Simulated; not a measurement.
# SrZrS3 (Pnma): the dielectric response by several routes

Aim: the electronic dielectric constant of SrZrS3 (Pnma) by perturbation theory, a sum over states and the RPA step of G0W0.

Main program and level: unnamed code; linear response on LDA, plane waves, PAW.

Most raw output is cut from this account.

**1. Set-up**

It takes space group Pnma (No. 62, orthorhombic). The conventional cell has a = 7.103 Å, b = 9.758 Å, c = 6.731 Å, α = 90.00°, β = 90.00°, γ = 90.00°. Nearest to Sr lie 8 S at 2.96 to 3.38 Å. Zr has 6 S at 2.53 to 2.56 Å nearest. Nearest to S lie 2 Zr at 2.53 Å and 2 Sr at 2.96 to 2.97 Å. S has 2 Zr at 2.54 to 2.56 Å and 3 Sr at 3.00 to 3.38 Å nearest. Farther neighbours and most contacts between anions are not listed.

Geometry: measured lattice cell, ions relaxed with LDA; the structure entry is the Materials Project's. The runs that relaxed it are not among those shown. The default PAW set here is soft_2. Its files were made with PBE.

**2. Response to a homogeneous field**

The response to a uniform field gives ε∞, a yardstick for the screening that GW builds on its mesh.

This step: dielectric response by perturbation theory, LDA, plane waves, PAW.

input.yaml reads:

```yaml
crystal:
  lattice:
    - [7.103, 0.0, 0.0]
    - [0.0, 9.758, 0.0]
    - [0.0, 0.0, 6.731]
  atoms:
    - { symbol: Sr, position: [0.0807734356, 0.25, 0.4749539902] }
    - { symbol: Sr, position: [0.4192265644, 0.75, 0.9749539902] }
    - { symbol: Sr, position: [0.5807734356, 0.25, 0.0250460098] }
    - { symbol: Sr, position: [0.9192265644, 0.75, 0.5250460098] }
    - { symbol: Zr, position: [0.0, 0.0, 0.0] }
    - { symbol: Zr, position: [0.5, 0.0, 0.5] }
    - { symbol: Zr, position: [0.5, 0.5, 0.5] }
    - { symbol: Zr, position: [0.0, 0.5, 0.0] }
    - { symbol: S, position: [0.5196191021, 0.75, 0.4027317495] }
    - { symbol: S, position: [0.9803808979, 0.25, 0.9027317495] }
    - { symbol: S, position: [0.0196191021, 0.75, 0.0972682505] }
    - { symbol: S, position: [0.4803808979, 0.25, 0.5972682505] }
    - { symbol: S, position: [0.3026785103, 0.0502321861, 0.1933251805] }
    - { symbol: S, position: [0.1973214897, 0.9497678139, 0.6933251805] }
    - { symbol: S, position: [0.8026785103, 0.4497678139, 0.3066748195] }
    - { symbol: S, position: [0.6973214897, 0.5502321861, 0.8066748195] }
    - { symbol: S, position: [0.3026785103, 0.4497678139, 0.1933251805] }
    - { symbol: S, position: [0.1973214897, 0.5502321861, 0.6933251805] }
    - { symbol: S, position: [0.8026785103, 0.0502321861, 0.3066748195] }
    - { symbol: S, position: [0.6973214897, 0.9497678139, 0.8066748195] }
kpoints:
  mp_grid: { grid: [4, 2, 4] }
hamiltonian:
  xc: lda
scf:
  occupations: { method: fixed }
dielectric: {}
```

Command:

```
dft run input.yaml --threads 32 --pin off --max-ram 129024MiB --backend cuda --events-out ev --progress --plain --runs-dir out --devices 1 --max-vram 157GiB  # rebuilt from the run's record
```

Wall time 11 s (1 × NVIDIA GB200 with 32 threads of Arm Neoverse V2, shared host); peak memory 8.6 GiB; 2.6 min of CPU time.

This step gave:

- stated error of ε∞: 0.1

One over ε∞ averages 0.10, well under the quarter of exact exchange in PBE0, which by this rule of thumb may open the gap too far.

High-frequency dielectric tensor:

```
10.11  0.00  0.00
 0.00  9.96  0.00
 0.00  0.00  9.44
```

Born effective charge (e), principal values of the symmetric part by kind of site:

```
atom  atoms with these values    low  middle   high   mean
 Sr1                        4   2.27    2.46   2.65   2.46
 Zr5                        4   7.01    7.57   7.86   7.48
  S9                        4  -6.06   -2.20  -1.71  -3.33
 S13                        8  -5.95   -2.04  -1.94  -3.31
```

In full for Zr5:

```
 7.74 -0.06 -0.91
-0.29  7.62 -1.17
 1.15  1.49  7.09
```

**3. Independent-particle spectrum**

The independent-particle spectrum shows where the oscillator strength lies, before excitons and local fields.

This step: independent-particle optics on LDA, plane waves, PAW.

Changes to input.yaml since step 2:

```diff
@@ -32,2 +32,4 @@
   occupations: { method: fixed }
-dielectric: {}
+  n_extra_bands: 319
+output:
+  optics: { e_range: [0, 25], de: 0.1, sigma: 0.2 }
```

Run time: 13 s. Hardware: 1 × NVIDIA GB200 with 32 threads; peak memory 11 GiB.

This step gave:

| Property | Result |
| --- | --- |
| ε∞ without local fields (xx, yy, zz) | 10.95, 10.83, 10.42 |
| electrons in the f-sum (xx, yy, zz) | 139.2, 139.3, 139.2 |
| bands in the explicit sum (the static value is completed to all bands) | 399 |

The sum gives ε∞ = 10.95, 10.83 and 10.42 without local fields.

Independent particles, no local fields, Gaussian width 0.2 eV. Table of ε₂ by photon energy; read off at these points:

```
photon energy (eV)     xx     yy     zz
               0.0      0      0      0
               1.0  0.116  0.161  0.192
               2.0   8.01   7.08   6.75
               2.8   13.3   13.3   12.4
               3.0   12.5   14.9   12.7
               4.0   3.68   3.60   3.40
               5.0   5.81   5.51   6.54
               6.0   5.75   6.59   6.23
               6.6   6.38   7.23   7.04
               6.7   6.55   7.33   7.03
               7.0   6.34   6.56   6.26
               7.3   6.57   6.29   5.65
               8.0   4.89   4.82   5.09
               9.0   3.46   3.16   3.43
              10.0   2.78   2.57   2.58
              11.0   2.11   2.24   2.08
              12.0   2.13   1.95   1.92
              13.0   1.86   1.75   1.96
              14.0   1.50   1.46   1.47
              15.0  0.904  0.899  0.900
              16.0  0.571  0.584  0.603
              17.0  0.457  0.423  0.446
              18.0  0.387  0.394  0.379
              19.0  0.258  0.234  0.249
              20.0  0.313  0.369  0.384
              21.0  0.877   1.15   1.09
              22.0   1.03   1.31   1.24
              22.6   1.49   1.47   1.06
              23.0   1.13  0.889   1.03
              24.0  0.334  0.299  0.326
              25.0  0.275  0.234  0.252
```

The loss function has structure finer than the step of the table below, so its rows give means over 1 eV, whole bins alone (the curve runs from 0 to 25 eV). Peaks (eV: height): xx 17.4: 2.34, 24.1: 2.82; yy 16.9: 2.28, 23.8: 3.13; zz 17.2: 2.32, 24.0: 2.87.

Independent particles, no local fields, Gaussian width 0.2 eV. The loss function by photon energy; means over each step:

```
photon energy (eV)       xx       yy       zz
                 1  0.00414  0.00435  0.00488
                 2   0.0364   0.0336   0.0367
                 3   0.0719   0.0642   0.0697
                 4    0.169    0.172    0.163
                 5    0.131    0.128    0.110
                 6    0.142    0.129    0.136
                 7    0.149    0.148    0.159
                 8    0.196    0.198    0.195
                 9    0.270    0.288    0.254
                10    0.339    0.378    0.361
                11    0.428    0.426    0.456
                12    0.460    0.484    0.508
                13    0.519    0.536    0.502
                14    0.573    0.577    0.562
                15    0.882    0.945    0.918
                16     1.49     1.53     1.51
                17     2.18     2.17     2.14
                18     1.83     1.65     1.68
                19    0.943    0.779    0.801
                20    0.292    0.270    0.270
                21    0.475    0.409    0.470
                22    0.637    0.633    0.752
                23    0.964     1.08     1.11
                24     2.42     2.65     2.38
```

**4. RPA screening from the G0W0 run**

G0W0 replaces the xc potential by the self-energy, built once from these orbitals. Only a window of levels is corrected, while the sums run over the empty bands that the input names.

This step: G0W0 on LDA, plane waves, PAW.

Changes to input.yaml since step 3:

```diff
@@ -27,3 +27,3 @@
 kpoints:
-  mp_grid: { grid: [4, 2, 4] }
+  mp_grid: { grid: [2, 2, 2] }
 hamiltonian:
@@ -32,4 +32,7 @@
   occupations: { method: fixed }
-  n_extra_bands: 319
-output:
-  optics: { e_range: [0, 25], de: 0.1, sigma: 0.2 }
+gw:
+  n_empty_bands: 1392
+  ecut_chi: 120.0
+  qp_bands: [v2, c2]
+  qp_kpoints: band_edges
+  screening: { model: contour_deformation }
```

Wall time 25 s (1 × NVIDIA GB200 with 32 threads); peak memory 5.9 GiB; 91 s of CPU time.

Numbers from this step:

| Property | Result |
| --- | --- |
| bands summed | 1472 |
| RPA ε∞ on this mesh (eigenvalues) | 12.21, 12.86, 15.08 |
| plane waves in the screening matrix | 1401 |
| G0W0 gap on the mesh | 2.021 eV |
| k of the valence top | 0, 0, 0 |
| k of the conduction bottom | 0, 0, 0 |
| starting gap on the mesh | 1.050 eV |
| least direct G0W0 gap on the computed points | 2.021 eV |

The gap on the mesh goes from 1.05 eV to 2.02 eV, a correction of +0.97 eV. Between the two edge states, bare exchange in place of the xc potential would open the gap by 7.51 eV, and correlation takes back 6.54 eV.

Mean over the mesh in bins of 0.25 1/Å. The static inverse dielectric function, diagonal by length of q+G:

```
length of q+G (Å⁻¹)  static inverse dielectric function, diagonal
               0.32                                         0.145
               0.52                                         0.188
               0.72                                         0.246
               1.01                                         0.329
               1.27                                         0.406
               1.50                                         0.472
               1.74                                         0.540
               1.99                                         0.605
               2.26                                         0.666
               2.50                                         0.714
               2.75                                         0.755
               3.00                                         0.789
               3.26                                         0.821
               3.51                                         0.847
               3.75                                         0.870
               4.00                                         0.891
               4.25                                         0.910
               4.51                                         0.927
               4.76                                         0.941
               5.00                                         0.952
               5.25                                         0.962
               5.50                                         0.969
```

**5. The values together**

Times are wall times on 1 × NVIDIA GB200 with 32 threads of Arm Neoverse V2, shared host, good to a factor of about two.

```
                                          method                            mesh  ε∞, low  middle   high   mean  time
perturbation theory (local fields and xc kernel)  4×2×4 (response on 384 points)     9.44    9.96  10.11   9.84  11 s
               sum over states (no local fields)                           4×2×4    10.42   10.83  10.95  10.74  13 s
           RPA with local fields, on the GW mesh                           2×2×2    12.21   12.86  15.08  13.38  25 s
```

**6. Results**

| Property | Result |
| --- | --- |
| perturbation theory (local fields and xc kernel) | 9.44, 9.96, 10.11 |
| sum over states (no local fields) | 10.42, 10.83, 10.95 |
| RPA with local fields, on the GW mesh | 12.21, 12.86, 15.08 |

What this shows: Mean Born effective charge: Sr1 2.46, Zr5 7.48, S9 -3.33, S13 -3.31 e. Distinct peaks of the ε₂ (xx) stand at 2.8 and 7.3 eV; the one at 2.8 eV is strongest. Distinct peaks of the loss function (xx) stand at 17.4 and 24.1 eV; the one at 24.1 eV is strongest. The sum without local fields gives 10.74 in the mean against 9.84 by perturbation theory; local fields lower ε∞ and the xc kernel gives part of it back, though the sum also carries the error of its own mesh. The RPA values on the 2×2×2 mesh average 1.36 times those of perturbation theory (means 13.38 and 9.84, which can hide unlike anisotropies). Without the xc kernel RPA should lie a little lower; it lies higher here. Perturbation theory sums its response on a denser mesh of its own, so the coarser sum of the GW run is the likely cause. LDA usually puts the gap too low, which tends to raise ε∞. Ions are clamped, so the lattice part of the static constant is not in these numbers.

[Paths, hosts, dates, memory and timing lines, banners, echoed tables and standing remarks are left out of the program output.]

[Logs are printed without paths, hosts, clocks, repeated set-up lines and the standing remarks that a program may print on its own settings, such as how far it seeks lower states.]

[Runs of the session that timed out or met a known fault of the program may be left out.]

[Cells called generated may have been cut or substituted from an entry of the Crystallography Open Database or the Materials Project.]

[Hosts, paths, dates, database ids (printed as entryN), source tags and the programs' standing remarks are cut or masked in the printed files.]
